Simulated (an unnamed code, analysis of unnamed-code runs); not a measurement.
# Migration in SnO2 (P4_2/mnm): V_O hop (2.9 Å), charge +2, part 3 of 5

Aim: the barrier of one jump in SnO2 (P4_2/mnm) at charge +2: V_O hop (2.9 Å). The model is a cell of 72 host atoms with 1 O taken out; O is the atom that moves.

unnamed code; plane-wave PAW DFT, PBEsol; nudged elastic band between two relaxed defect structures at fixed charge in a uniform background; PAW set soft_1.

So far: Starting point; Relaxation of the start point, charge +2; Relaxation of the end point, charge +2.

## Step 4: Nudged elastic band, charge +2

5 movable images are laid between the ends on a pair-potential path, which keeps atoms from colliding in the first guess. Each image feels the true force across the path and a spring force along it. The highest image is set to climb to the top of the path.

This step: plane-wave PAW DFT, PBEsol; nudged elastic band between two relaxed defect structures at fixed charge in a uniform background; PAW set soft_1.

Contents of qp2.neb/input.yaml:

```yaml
crystal:
  lattice:
    - [9.53562392, 0.0, 0.0]
    - [0.0, 9.53562392, 0.0]
    - [0.0, 0.0, 9.63570775]
  atoms:
    - { symbol: Sn, position: [0.24895384, 0.25040061, 0.16586314] }
    - { symbol: Sn, position: [0.00575076, -0.00571266, -0.00039689] }
    - { symbol: O, position: [0.0969005, 0.4041745, 0.16707202] }
    - { symbol: O, position: [0.40131743, 0.09585344, 0.16794663] }
    - { symbol: O, position: [0.15383008, 0.15157188, -0.00042729] }
    - { symbol: O, position: [0.34672593, 0.34726522, -0.00037811] }
    - { symbol: Sn, position: [0.24901709, 0.24947971, 0.49961597] }
    - { symbol: Sn, position: [-0.00430818, 0.00431056, 0.3309905] }
    - { symbol: O, position: [0.0938974, 0.4001092, 0.49960285] }
    - { symbol: O, position: [0.40066676, 0.09523137, 0.4996307] }
    - { symbol: O, position: [0.15312997, 0.15461874, 0.33262871] }
    - { symbol: O, position: [0.34695175, 0.35374347, 0.33556268] }
    - { symbol: Sn, position: [0.24897024, 0.25044055, 0.83333614] }
    - { symbol: Sn, position: [-0.00429111, 0.00433459, 0.66822227] }
    - { symbol: O, position: [0.09683945, 0.40415318, 0.83213884] }
    - { symbol: O, position: [0.40141503, 0.09599719, 0.83129016] }
    - { symbol: O, position: [0.1531957, 0.15458107, 0.6665799] }
    - { symbol: O, position: [0.34690635, 0.35391068, 0.66362305] }
    - { symbol: Sn, position: [0.25202664, 0.7480013, 0.1673908] }
    - { symbol: Sn, position: [-0.0003337, 0.50094403, -0.00039418] }
    - { symbol: O, position: [0.09922839, 0.90090463, 0.17065278] }
    - { symbol: O, position: [0.40560283, 0.59426012, 0.16886931] }
    - { symbol: O, position: [0.15614939, 0.65157825, -0.00040219] }
    - { symbol: O, position: [0.34858838, 0.84376781, -0.00037803] }
    - { symbol: Sn, position: [0.233471, 0.76660243, 0.49961535] }
    - { symbol: Sn, position: [-0.00039157, 0.49901135, 0.33344599] }
    - { symbol: O, position: [0.0885241, 0.91171263, 0.49961566] }
    - { symbol: O, position: [0.16230213, 0.64703463, 0.3388575] }
    - { symbol: O, position: [0.35322634, 0.83743968, 0.33887508] }
    - { symbol: Sn, position: [0.25204062, 0.74802045, 0.83183402] }
    - { symbol: Sn, position: [-0.00038055, 0.49904776, 0.66574508] }
    - { symbol: O, position: [0.09925005, 0.90093234, 0.82855473] }
    - { symbol: O, position: [0.40564031, 0.59430876, 0.83035899] }
    - { symbol: O, position: [0.16242231, 0.64698958, 0.66036932] }
    - { symbol: O, position: [0.35318807, 0.83756043, 0.66035644] }
    - { symbol: Sn, position: [0.7542152, 0.24582068, 0.16412805] }
    - { symbol: Sn, position: [0.49909156, 0.00037225, -0.00038572] }
    - { symbol: O, position: [0.60199375, 0.39820412, 0.15610753] }
    - { symbol: O, position: [0.90503158, 0.09482315, 0.16358388] }
    - { symbol: O, position: [0.65530821, 0.14932121, -0.00039232] }
    - { symbol: O, position: [0.85086026, 0.34458537, -0.00038671] }
    - { symbol: Sn, position: [0.74979884, 0.25023084, 0.49960905] }
    - { symbol: Sn, position: [0.50099312, 0.00039726, 0.3334704] }
    - { symbol: O, position: [0.5877319, 0.41247101, 0.49960574] }
    - { symbol: O, position: [0.9007396, 0.09913386, 0.49960624] }
    - { symbol: O, position: [0.64911404, 0.15951781, 0.33305667] }
    - { symbol: O, position: [0.84073329, 0.35067818, 0.33305717] }
    - { symbol: Sn, position: [0.75420934, 0.2458185, 0.83509012] }
    - { symbol: Sn, position: [0.50102769, 0.00042764, 0.66578087] }
    - { symbol: O, position: [0.60201236, 0.3982262, 0.84311114] }
    - { symbol: O, position: [0.9050546, 0.0948563, 0.83562813] }
    - { symbol: O, position: [0.64918901, 0.15947105, 0.66616574] }
    - { symbol: O, position: [0.84066954, 0.35076374, 0.66615411] }
    - { symbol: Sn, position: [0.74960385, 0.75105217, 0.16589138] }
    - { symbol: Sn, position: [0.49805834, 0.50198131, -0.00038855] }
    - { symbol: O, position: [0.5960324, 0.90332786, 0.16708149] }
    - { symbol: O, position: [0.90390954, 0.59848143, 0.16791388] }
    - { symbol: O, position: [0.65259992, 0.65348367, -0.00039129] }
    - { symbol: O, position: [0.8485876, 0.84607041, -0.00035288] }
    - { symbol: Sn, position: [0.75051335, 0.75100086, 0.49960796] }
    - { symbol: Sn, position: [0.5133233, 0.48664713, 0.31846375] }
    - { symbol: O, position: [0.60004232, 0.90627115, 0.49961974] }
    - { symbol: O, position: [0.90465396, 0.599225, 0.49958788] }
    - { symbol: O, position: [0.64601897, 0.65322653, 0.33558238] }
    - { symbol: O, position: [0.84556307, 0.84670529, 0.3326613] }
    - { symbol: Sn, position: [0.74963694, 0.7510854, 0.83336547] }
    - { symbol: Sn, position: [0.51338712, 0.48672826, 0.6807537] }
    - { symbol: O, position: [0.59600376, 0.90328508, 0.83215233] }
    - { symbol: O, position: [0.90402504, 0.5985761, 0.83129087] }
    - { symbol: O, position: [0.64615988, 0.6532203, 0.66366902] }
    - { symbol: O, position: [0.84558135, 0.84672407, 0.66658195] }
total_charge: 2
basis:
  ecutwfc: 420
  xc_grid: 2
hamiltonian:
  xc: pbesol
  pseudopotentials: { kind: paw, paw: { folder: soft_1 }, xc_functional: pbe }
kpoints:
  mp_grid: { grid: [1, 1, 1], shift: [0.25, 0.25, 0.25] }
scf:
  occupations: { method: fixed }
  max_iter: 150
output:
  forces: true
neb:
  images: 5
  f_tol: 0.04
  climbing: true
  initial_path: idpp
  max_iterations: 45
  order_check: false
  final_atoms:
    - { symbol: Sn, position: [0.23676733, 0.23634317, 0.15183884] }
    - { symbol: Sn, position: [-0.0040233, -0.00432658, -0.00254255] }
[... 4 atom lines left out ...]
    - { symbol: Sn, position: [0.23685999, 0.23642934, 0.51401427] }
[... 1 atom line left out ...]
    - { symbol: O, position: [0.10431428, 0.40311286, 0.4969661] }
[... 2 atom lines left out ...]
    - { symbol: O, position: [0.39747606, 0.58774619, 0.49389765] }
[... 5 atom lines left out ...]
    - { symbol: O, position: [0.34469169, 0.34411105, 0.66367541] }
[... 3 atom lines left out ...]
    - { symbol: O, position: [0.39710615, 0.58734, 0.17228686] }
[... 2 atom lines left out ...]
    - { symbol: Sn, position: [0.24940047, 0.75032837, 0.49916641] }
[... 2 atom lines left out ...]
    - { symbol: O, position: [0.15045975, 0.65592454, 0.33298101] }
[... 9 atom lines left out ...]
    - { symbol: O, position: [0.58788866, 0.39697365, 0.17222208] }
[... 5 atom lines left out ...]
    - { symbol: O, position: [0.58818199, 0.39719023, 0.49387764] }
[... 16 atom lines left out ...]
    - { symbol: Sn, position: [0.5167364, 0.51639777, 0.33307883] }
[... 2 atom lines left out ...]
    - { symbol: O, position: [0.66166708, 0.66161027, 0.33303659] }
[... 2 atom lines left out ...]
    - { symbol: Sn, position: [0.49824572, 0.49784472, 0.66526699] }
[... 3 atom lines left out ...]
    - { symbol: O, position: [0.84534281, 0.84467547, 0.66902051] }
```

Command:

```console
dft run input.yaml --threads 4 --pin off --max-ram 8478MiB --backend cpu --events-out ev --progress --plain --runs-dir out
```

Numbers of over 12 decimals in the logs are rounded to 6 here.

Output:

```text
[...]
Warning: neb: disabling space-group detection — the band's intermediate images generally break the endpoint symmetry, so the full k-mesh is solved, and no spatial operation symmetrises the density, except that a semilocal band can use its path's symmetry [...]
[...]
parallel-image band execution: 3 concurrent image workers
NEB image 0
Crystal: 71 atoms, lattice volume = 876.157 Å³
Basis set: ecut = 420 eV, 17081 PW (Γ), exchange–correlation on 128×128×144 points (8 copies of the dense FFT grid, shifted against one another)
Bands: 379, of which v1, the nominal top of the filled ones, is band 308 counted from 1 (307 counted from 0)
Symmetry: 1 space group operations
k-points: 1
[...]
SCF iter   1: F=—  HF=-169186.989623 eV  |F-HF|=—  |Δ(HF+E_count)|=         —  Δρ=7.33e-2  dr2=3.63e1  ethr=3.10e-3  ⟨swp⟩=4.0  Hψ=1220  notcnv=0  defer=68
[...]
SCF iter  12: F=-169177.459139 eV  HF=-169177.459139 eV  |F-HF|=4.13e-9  |Δ(HF+E_count)|=   3.41e-8  Δρ=1.23e-6  dr2=1.45e-8  ethr=1.62e-11  ⟨swp⟩=3.0  Hψ=1248  notcnv=0
SCF 1 converged in 12 iterations: F = -169177.459139 eV  dr2 = 1.45e-8
[...]
NSCF: frozen V_eff on 1 k-points
NEB image 6
SCF iter   1: F=—  HF=-169186.995639 eV  |F-HF|=—  |Δ(HF+E_count)|=         —  Δρ=7.33e-2  dr2=3.63e1  ethr=3.10e-3  ⟨swp⟩=4.0  Hψ=1219  notcnv=0  defer=69
[...]
SCF iter  12: F=-169177.468288 eV  HF=-169177.468288 eV  |F-HF|=2.04e-10  |Δ(HF+E_count)|=   1.17e-8  Δρ=1.90e-6  dr2=3.04e-8  ethr=1.62e-11  ⟨swp⟩=3.0  Hψ=1200  notcnv=0
SCF 2 converged in 12 iterations: F = -169177.468288 eV  dr2 = 3.04e-8
[...]
NEB end point (image 0): max|allowed force component| = 4.366e-3 eV/Å (the criterion of neb.relax_end_points is 1.000e-2)
NEB end point (image 6): max|allowed force component| = 1.452e-2 eV/Å (the criterion of neb.relax_end_points is 1.000e-2)
NEB image 1
[...]
SCF iter   1: F=—  HF=-169186.137060 eV  |F-HF|=—  |Δ(HF+E_count)|=         —  Δρ=7.34e-2  dr2=3.63e1  ethr=3.10e-3  ⟨swp⟩=4.0  Hψ=1221  notcnv=0  defer=68
[...]
SCF iter  12: F=-169176.608539 eV  HF=-169176.608539 eV  |F-HF|=4.85e-8  |Δ(HF+E_count)|=   1.82e-7  Δρ=3.19e-6  dr2=7.37e-8  ethr=1.62e-11  ⟨swp⟩=4.0  Hψ=1140  notcnv=0
SCF 3 converged in 12 iterations: F = -169176.608539 eV  dr2 = 7.37e-8
NEB image 2
SCF iter   1: F=—  HF=-169185.008880 eV  |F-HF|=—  |Δ(HF+E_count)|=         —  Δρ=7.35e-2  dr2=3.66e1  ethr=3.10e-3  ⟨swp⟩=4.0  Hψ=1220  notcnv=0  defer=69
[...]
SCF iter  13: F=-169175.409204 eV  HF=-169175.409204 eV  |F-HF|=2.91e-9  |Δ(HF+E_count)|=   1.40e-8  Δρ=1.14e-6  dr2=1.11e-8  ethr=1.62e-11  ⟨swp⟩=3.0  Hψ=1206  notcnv=0
SCF 4 converged in 13 iterations: F = -169175.409204 eV  dr2 = 1.11e-8
NEB image 3
SCF iter   1: F=—  HF=-169184.592713 eV  |F-HF|=—  |Δ(HF+E_count)|=         —  Δρ=7.35e-2  dr2=3.66e1  ethr=3.10e-3  ⟨swp⟩=4.0  Hψ=1220  notcnv=0  defer=69
[...]
SCF iter  13: F=-169174.981372 eV  HF=-169174.981372 eV  |F-HF|=7.89e-9  |Δ(HF+E_count)|=   1.51e-9  Δρ=1.14e-6  dr2=1.21e-8  ethr=1.62e-11  ⟨swp⟩=4.0  Hψ=1140  notcnv=0
SCF 5 converged in 13 iterations: F = -169174.981372 eV  dr2 = 1.21e-8
NEB image 4
SCF iter   1: F=—  HF=-169185.120701 eV  |F-HF|=—  |Δ(HF+E_count)|=         —  Δρ=7.34e-2  dr2=3.65e1  ethr=3.10e-3  ⟨swp⟩=4.0  Hψ=1220  notcnv=0  defer=69
[...]
SCF iter  13: F=-169175.530972 eV  HF=-169175.530972 eV  |F-HF|=1.43e-9  |Δ(HF+E_count)|=   3.15e-8  Δρ=1.15e-6  dr2=1.04e-8  ethr=1.62e-11  ⟨swp⟩=3.0  Hψ=1213  notcnv=0
SCF 6 converged in 13 iterations: F = -169175.530972 eV  dr2 = 1.04e-8
NEB image 5
SCF iter   1: F=—  HF=-169186.262735 eV  |F-HF|=—  |Δ(HF+E_count)|=         —  Δρ=7.33e-2  dr2=3.64e1  ethr=3.10e-3  ⟨swp⟩=4.0  Hψ=1212  notcnv=0  defer=69
[...]
SCF iter  12: F=-169176.716733 eV  HF=-169176.716733 eV  |F-HF|=4.79e-8  |Δ(HF+E_count)|=   1.72e-7  Δρ=3.33e-6  dr2=8.10e-8  ethr=1.62e-11  ⟨swp⟩=5.0  Hψ=1174  notcnv=0
SCF 7 converged in 12 iterations: F = -169176.716733 eV  dr2 = 8.10e-8
NEB iter   1: max|band force component| = 2.761e0 eV/Å  barrier→ = 2.4778 eV  barrier← = 2.4869 eV  Δτ_max = 0.1997 Å  (87 SCF iters)
NEB image 1
[...]
SCF iter  10: F=-169177.049370 eV  HF=-169177.049370 eV  |F-HF|=1.50e-8  |Δ(HF+E_count)|=   1.73e-7  Δρ=3.06e-6  dr2=7.51e-8  ethr=1.62e-11  ⟨swp⟩=4.0  Hψ=1171  notcnv=0
SCF 8 converged in 10 iterations: F = -169177.049370 eV  dr2 = 7.51e-8
NEB image 2
[...]
SCF iter  11: F=-169176.307092 eV  HF=-169176.307092 eV  |F-HF|=4.31e-9  |Δ(HF+E_count)|=  9.90e-10  Δρ=9.79e-7  dr2=9.12e-9  ethr=1.62e-11  ⟨swp⟩=3.0  Hψ=1228  notcnv=0
SCF 9 converged in 11 iterations: F = -169176.307092 eV  dr2 = 9.12e-9
NEB image 3
[...]
SCF iter  11: F=-169175.897723 eV  HF=-169175.897723 eV  |F-HF|=1.78e-9  |Δ(HF+E_count)|=   7.80e-9  Δρ=1.08e-6  dr2=9.57e-9  ethr=1.62e-11  ⟨swp⟩=3.0  Hψ=1244  notcnv=0
SCF 10 converged in 11 iterations: F = -169175.897723 eV  dr2 = 9.57e-9
NEB image 4
[...]
SCF iter  11: F=-169176.269249 eV  HF=-169176.269249 eV  |F-HF|=1.28e-9  |Δ(HF+E_count)|=   1.27e-8  Δρ=1.05e-6  dr2=9.21e-9  ethr=1.62e-11  ⟨swp⟩=4.0  Hψ=1138  notcnv=0
SCF 11 converged in 11 iterations: F = -169176.269249 eV  dr2 = 9.21e-9
NEB image 5
[...]
SCF iter  10: F=-169177.112207 eV  HF=-169177.112207 eV  |F-HF|=1.99e-8  |Δ(HF+E_count)|=   1.32e-7  Δρ=3.33e-6  dr2=8.55e-8  ethr=1.62e-11  ⟨swp⟩=4.0  Hψ=1172  notcnv=0
SCF 12 converged in 10 iterations: F = -169177.112207 eV  dr2 = 8.55e-8
NEB iter   2: max|band force component| = 1.044e0 eV/Å  barrier→ = 1.5614 eV  barrier← = 1.5706 eV  Δτ_max = 0.1996 Å  (53 SCF iters)
NEB image 1
[...]
SCF iter   9: F=-169177.066779 eV  HF=-169177.066779 eV  |F-HF|=3.17e-9  |Δ(HF+E_count)|=   2.74e-9  Δρ=1.35e-6  dr2=1.49e-8  ethr=1.62e-11  ⟨swp⟩=4.0  Hψ=1140  notcnv=0
SCF 13 converged in 9 iterations: F = -169177.066779 eV  dr2 = 1.49e-8
NEB image 2
[...]
SCF iter  10: F=-169176.375739 eV  HF=-169176.375739 eV  |F-HF|=8.38e-9  |Δ(HF+E_count)|=   3.43e-8  Δρ=2.15e-6  dr2=3.66e-8  ethr=1.62e-11  ⟨swp⟩=4.0  Hψ=1139  notcnv=0
SCF 14 converged in 10 iterations: F = -169176.375739 eV  dr2 = 3.66e-8
NEB image 3
[...]
SCF iter  10: F=-169176.129146 eV  HF=-169176.129146 eV  |F-HF|=4.75e-8  |Δ(HF+E_count)|=   8.15e-8  Δρ=3.21e-6  dr2=7.70e-8  ethr=1.62e-11  ⟨swp⟩=4.0  Hψ=1145  notcnv=0
[...]
NEB image 4
[...]
SCF iter   8: F=-169176.505691 eV  HF=-169176.505691 eV  |F-HF|=3.23e-9  |Δ(HF+E_count)|=   6.23e-9  Δρ=1.06e-6  dr2=8.83e-9  ethr=1.62e-11  ⟨swp⟩=4.0  Hψ=1087  notcnv=0
SCF 42 converged in 8 iterations: F = -169176.505691 eV  dr2 = 8.83e-9
NEB image 5
[...]
SCF iter   6: F=-169177.220791 eV  HF=-169177.220791 eV  |F-HF|=4.32e-8  |Δ(HF+E_count)|=   7.07e-8  Δρ=3.68e-6  dr2=7.97e-8  ethr=1.62e-11  ⟨swp⟩=3.0  Hψ=1351  notcnv=0
SCF 43 converged in 6 iterations: F = -169177.220791 eV  dr2 = 7.97e-8
NEB image 1
[...]
NEB image 2
[...]
NEB image 4
[...]
NEB image 5
[...]
NEB image 3
[...]
the band table was solved once a step of the walk had ended and its energy, with any forces and stress, was formed, with the checks that follow a solve (1638 applications of the Hamiltonian). They found nothing against the state; [...]
NEB iter   9: max|band force component| = 2.647e-2 eV/Å  barrier→ = 1.2628 eV  barrier← = 1.2720 eV  CI = image 3  Δτ_max = 0.0000 Å  (33 SCF iters)
SCF converged after 6 iterations
Free energy (F): -169176.196298 eV
[...]
Internal energy: -169176.196298 eV  (E = F + TS)
E sigma→0 (E₀):  -169176.196298 eV
Fermi energy:    8.878621 eV
[...]
--- Forces (eV/Å), atoms counted from 1 ---
  atom   1  Sn    -0.00014958    -0.00176413    -0.00207849
  atom   2  Sn     0.00252691     0.00030236    -0.00174934
  [... 4 atoms left out ...]
  atom   7  Sn    -0.00009282    -0.00449778    -0.00188809
  [... 1 atom left out ...]
  atom   9  O     -0.00207780     0.00172514    -0.00034121
  [... 2 atoms left out ...]
  atom  12  O      0.00091310     0.00158873    -0.00230943
  [... 5 atoms left out ...]
  atom  18  O      0.00047729     0.00386761     0.00562043
  [... 3 atoms left out ...]
  atom  22  O     -0.00189344     0.00265311     0.00578644
  [... 5 atoms left out ...]
  atom  28  O     -0.00129471     0.00044179    -0.00069123
  [... 15 atoms left out ...]
  atom  44  O      0.00037042     0.00625193    -0.00243978
  [... 16 atoms left out ...]
  atom  61  Sn    -0.00585422    -0.00356756    -0.00333548
  [... 2 atoms left out ...]
  atom  64  O      0.00509233     0.00525064    -0.00010406
  [... 2 atoms left out ...]
  atom  67  Sn    -0.00136078    -0.00638194     0.00123471
  [... 4 atoms left out ...]
  max |Σ_I F_I| component: 8.66e-6 eV/Å
--- Band table (eV) ---
[...]
this run last wrote the band of iteration 9 to <dir>; this run last wrote the band within `neb.f_tol` of iteration 7 to <dir>
--- NEB band (7 images, 9 band iterations, 389 SCF iterations) ---
  forward barrier  = 1.262842 eV
  backward barrier = 1.271990 eV
  climbing image's point = of an order that was not read
  energies are F+E_penalty+E_count in eV, relative to image 0
  image     s (Å)  Δ vs image 0  max|band force component| (eV/Å)
      0    0.0000      0.000000                                 —
      1    0.5684      0.437846                          1.316e-2
      2    1.1368      1.044658                          1.526e-2
  *   3    1.7053      1.262842                          1.008e-2
      4    2.2394      0.953449                          2.647e-2
      5    2.7736      0.238348                          1.033e-2
      6    3.3080     -0.009149                                 —
  climbing-image geometry (image 3):
  cell:  # Å, volume = 876.1568 Å³
    - [9.53562392, 0.0, 0.0]
    - [0.0, 9.53562392, 0.0]
    - [0.0, 0.0, 9.63570775]
  atoms:
    - { symbol: Sn, position: [0.236424, 0.239065, 0.153775] }
    - { symbol: Sn, position: [3.797840518239492e-5, -0.010369, -0.002452] }
    - { symbol: O, position: [0.103417, 0.406726, 0.168647] }
    - { symbol: O, position: [0.400550, 0.100241, 0.168636] }
    - { symbol: O, position: [0.146439, 0.147077, -0.007516] }
    - { symbol: O, position: [0.343960, 0.342042, 0.001320] }
    - { symbol: Sn, position: [0.254832, 0.267592, 0.506564] }
    - { symbol: Sn, position: [0.000915, 0.003797, 0.331304] }
    - { symbol: O, position: [0.086121, 0.399011, 0.501134] }
    - { symbol: O, position: [0.404253, 0.108160, 0.496095] }
    - { symbol: O, position: [0.165246, 0.168713, 0.336524] }
    - { symbol: O, position: [0.351446, 0.466853, 0.442509] }
    - { symbol: Sn, position: [0.246129, 0.246933, 0.832945] }
    - { symbol: Sn, position: [-0.000256, 0.003722, 0.667123] }
    - { symbol: O, position: [0.097072, 0.405078, 0.833406] }
    - { symbol: O, position: [0.397926, 0.090946, 0.833161] }
    - { symbol: O, position: [0.153399, 0.157002, 0.663491] }
    - { symbol: O, position: [0.356004, 0.340357, 0.679235] }
    - { symbol: Sn, position: [0.252731, 0.746559, 0.165562] }
    - { symbol: Sn, position: [-0.000696, 0.501457, -0.000480] }
    - { symbol: O, position: [0.105953, 0.908709, 0.168512] }
    - { symbol: O, position: [0.402438, 0.589536, 0.166871] }
    - { symbol: O, position: [0.153158, 0.654388, -0.001941] }
    - { symbol: O, position: [0.349859, 0.842729, -0.000760] }
    - { symbol: Sn, position: [0.235037, 0.756293, 0.496936] }
    - { symbol: Sn, position: [-0.003047, 0.500257, 0.333738] }
    - { symbol: O, position: [0.095700, 0.911639, 0.498163] }
    - { symbol: O, position: [0.146238, 0.658235, 0.331846] }
    - { symbol: O, position: [0.354651, 0.834369, 0.338039] }
    - { symbol: Sn, position: [0.254023, 0.747586, 0.830033] }
    - { symbol: Sn, position: [-0.004006, 0.500008, 0.667504] }
    - { symbol: O, position: [0.100342, 0.900407, 0.828243] }
    - { symbol: O, position: [0.404786, 0.591763, 0.827441] }
    - { symbol: O, position: [0.159066, 0.646735, 0.661325] }
    - { symbol: O, position: [0.351819, 0.838105, 0.656952] }
    - { symbol: Sn, position: [0.752705, 0.245541, 0.165717] }
    - { symbol: Sn, position: [0.499805, -0.000703, -0.001105] }
    - { symbol: O, position: [0.591525, 0.392784, 0.163984] }
    - { symbol: O, position: [0.910642, 0.097869, 0.164475] }
    - { symbol: O, position: [0.654989, 0.149519, 0.000240] }
    - { symbol: O, position: [0.849563, 0.344995, 0.001717] }
    - { symbol: Sn, position: [0.753902, 0.248173, 0.500311] }
    - { symbol: Sn, position: [0.499741, 0.000984, 0.333936] }
    - { symbol: O, position: [0.612846, 0.412139, 0.500098] }
    - { symbol: O, position: [0.905157, 0.097495, 0.497840] }
    - { symbol: O, position: [0.652754, 0.155016, 0.333333] }
    - { symbol: O, position: [0.845631, 0.346928, 0.330931] }
    - { symbol: Sn, position: [0.753513, 0.246380, 0.835231] }
    - { symbol: Sn, position: [0.498646, 0.002954, 0.664835] }
    - { symbol: O, position: [0.602620, 0.401293, 0.839314] }
    - { symbol: O, position: [0.903811, 0.092822, 0.834415] }
    - { symbol: O, position: [0.651353, 0.156534, 0.666902] }
    - { symbol: O, position: [0.847409, 0.344326, 0.668961] }
    - { symbol: Sn, position: [0.749547, 0.752314, 0.165156] }
    - { symbol: Sn, position: [0.496704, 0.498367, -0.001438] }
    - { symbol: O, position: [0.595013, 0.904978, 0.166892] }
    - { symbol: O, position: [0.900911, 0.595935, 0.166624] }
    - { symbol: O, position: [0.650073, 0.652489, 0.001233] }
    - { symbol: O, position: [0.845380, 0.843968, -0.001793] }
    - { symbol: Sn, position: [0.752929, 0.755980, 0.500187] }
    - { symbol: Sn, position: [0.518804, 0.499217, 0.326565] }
    - { symbol: O, position: [0.598525, 0.908460, 0.499781] }
    - { symbol: O, position: [0.901889, 0.599518, 0.500289] }
    - { symbol: O, position: [0.649329, 0.661660, 0.334996] }
    - { symbol: O, position: [0.848253, 0.848892, 0.330775] }
    - { symbol: Sn, position: [0.744235, 0.748025, 0.831406] }
    - { symbol: Sn, position: [0.510215, 0.485275, 0.670446] }
    - { symbol: O, position: [0.595007, 0.902988, 0.830854] }
    - { symbol: O, position: [0.900083, 0.597717, 0.832388] }
    - { symbol: O, position: [0.642885, 0.655436, 0.659918] }
    - { symbol: O, position: [0.847103, 0.846864, 0.667896] }
```

Elapsed: 22 min, on 4 threads of Arm Neoverse V1, shared host; peak memory 5.1 GiB; 58 min of CPU time.

The column dr2 measures how far the density is from self-consistency, as an energy; F and HF (Harris–Foulkes) agree once it is small.

Images along the path:

```csv
image,path (Å),energy (eV),"O12: x, y, z (Å)"
0,0.000,0.0000,"3.308, 3.373, 3.233"
1,0.568,0.4378,"3.206, 3.753, 3.495"
2,1.137,1.0447,"3.237, 4.112, 3.876"
3,1.705,1.2628,"3.351, 4.452, 4.264"
4,2.239,0.9534,"3.467, 4.855, 4.504"
5,2.774,0.2383,"3.598, 5.268, 4.663"
6,3.308,-0.0091,"3.790, 5.605, 4.759"
```

Read from the output:

- free energy: -169176.1963 eV
- barrier forward: 1.263 eV
- barrier backward: 1.272 eV
- end less start: -0.009149 eV
- hop length: 2.746 Å

(Continued in part 4 of 5.)

[Logs are printed without paths, hosts, clocks, repeated set-up lines and the standing remarks that a program may print on its own settings, such as how far it seeks lower states.]

[Hosts, paths, dates, database ids (printed as entryN), source tags and the programs' standing remarks are cut or masked in the printed files.]
